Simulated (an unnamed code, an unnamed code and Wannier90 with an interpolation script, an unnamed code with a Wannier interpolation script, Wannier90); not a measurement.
A series of runs on ZnSe (Stilleite).

It takes space group F-43m (No. 216, cubic). Conventional cell: a = 5.668 Å, b = 5.668 Å, c = 5.668 Å, α = 90.00°, β = 90.00°, γ = 90.00°. Nearest to Zn lie 4 Se at 2.45 Å. Nearest to Se lie 4 Zn at 2.45 Å. Farther neighbours and most contacts between anions are not listed.

```cif
data_structure
_symmetry_space_group_name_H-M 'P 1'
_symmetry_Int_Tables_number 1
_cell_length_a 4.0076
_cell_length_b 4.0076
_cell_length_c 4.0076
_cell_angle_alpha 60.000
_cell_angle_beta 60.000
_cell_angle_gamma 60.000
_cell_volume 45.51
loop_
_atom_site_label
_atom_site_type_symbol
_atom_site_fract_x
_atom_site_fract_y
_atom_site_fract_z
_atom_site_occupancy
Zn1 Zn 0.00000 0.00000 0.00000 1
Se2 Se 0.75000 0.75000 0.75000 1
```

Geometry: measured cell, hydrostatic strain, ions relaxed with LDA. PAW set soft_2, made with PBE.

Wannier-interpolated G0W0 bands on LDA under hydrostatic strain (6×6×6 mesh, 209 empty bands, screening to 160 eV); levels count from the valence top. The strain is equal on all axes where it is called hydrostatic, and the count of bands follows a fixed energy. Program: unnamed code.

| run | strain (%) | LDA gap (eV) | G0W0 gap (eV) |
| --- | --- | --- | --- |
| -2 % | -2 | 1.277 | 2.546 |
| +0 % | 0 | 1.029 | 2.207 |
| +1 % | 1 | 0.912 | 2.035 |
| +2 % | 2 | 0.799 | 1.861 |

Fit the last column against the strain by a straight line and predict the withheld run, -1 % (strain = -1). How good is the prediction?

Least squares: the means are x = 0.25 and y = 2.162 eV; Σ(x − x̄)(y − ȳ) = -1.497 and Σ(x − x̄)² = 8.75, so the slope is -0.1711.

G0W0: 2.205 −0.1711 x eV, with an r.m.s. residual of 0.002 eV. It predicts 2.376 eV; the run gave 2.377 eV, a miss of +0.001 eV, 0 % of the range of the series. The prediction is good.

The slopes are −120 (LDA) and −171 (G0W0) meV per % of length; a third of that, times 100, is the volume deformation potential of the gap, -5.7 eV in G0W0.

Limits: not at the basis limit; no spin-orbit coupling.

Measured cost of this study's runs, whether or not they are used above (LDA, ZnSe, 2 atoms), on shared hosts:

| program | run | k-mesh | cutoff | empty bands | screening cutoff | frequencies | hardware | runs | wall time |
| --- | --- | --- | --- | --- | --- | --- | --- | --- | --- |
| unnamed code | SCF and bands | 6×6×6 | 420 eV | – | – | – | 14 threads of Arm Neoverse V2 | 10 | 0.55 to 1.6 s each |
| unnamed code | SCF and Wannier overlaps | 6×6×6 | 420 eV | – | – | – | 14 threads of Arm Neoverse V2 | 5 | 4.9 to 5.6 s each |
| unnamed code | G0W0 | 6×6×6 | 420 eV | 209 | 160 eV | contour deformation | 14 threads of Arm Neoverse V2 | 1 | 71 s |
| unnamed code | relaxation of atoms | 8×8×8 | 420 eV | – | – | – | 14 threads of Arm Neoverse V2 | 4 | 0.42 to 0.44 s each |
| unnamed code | SCF | 8×8×8 | 420 eV | – | – | – | 14 threads of Arm Neoverse V2 | 4 | 0.43 to 0.47 s each |
| unnamed code | G0W0 | 6×6×6 | 420 eV | 215 | 160 eV | contour deformation | 14 threads of Arm Neoverse V2 | 1 | 71 s |
| unnamed code | G0W0 | 6×6×6 | 420 eV | 202 | 160 eV | contour deformation | 14 threads of Arm Neoverse V2 | 1 | 62 s |
| unnamed code | G0W0 | 6×6×6 | 420 eV | 221 | 160 eV | contour deformation | 14 threads of Arm Neoverse V2 | 1 | 75 s |
| unnamed code | G0W0 | 6×6×6 | 420 eV | 196 | 160 eV | contour deformation | 14 threads of Arm Neoverse V2 | 1 | 57 s |

Each time is that of one step. Some steps read the files of earlier runs, which need not all be listed here.

[Paths, hosts, dates, memory and timing lines, banners, echoed tables and standing remarks are left out of the program output.]

[Logs are printed without paths, hosts, clocks, repeated set-up lines and the standing remarks that a program may print on its own settings, such as how far it seeks lower states.]

[Runs of the session that timed out or met a known fault of the program may be left out.]

[Hosts, paths, dates, database ids (printed as entryN), source tags and the programs' standing remarks are cut or masked in the printed files.]
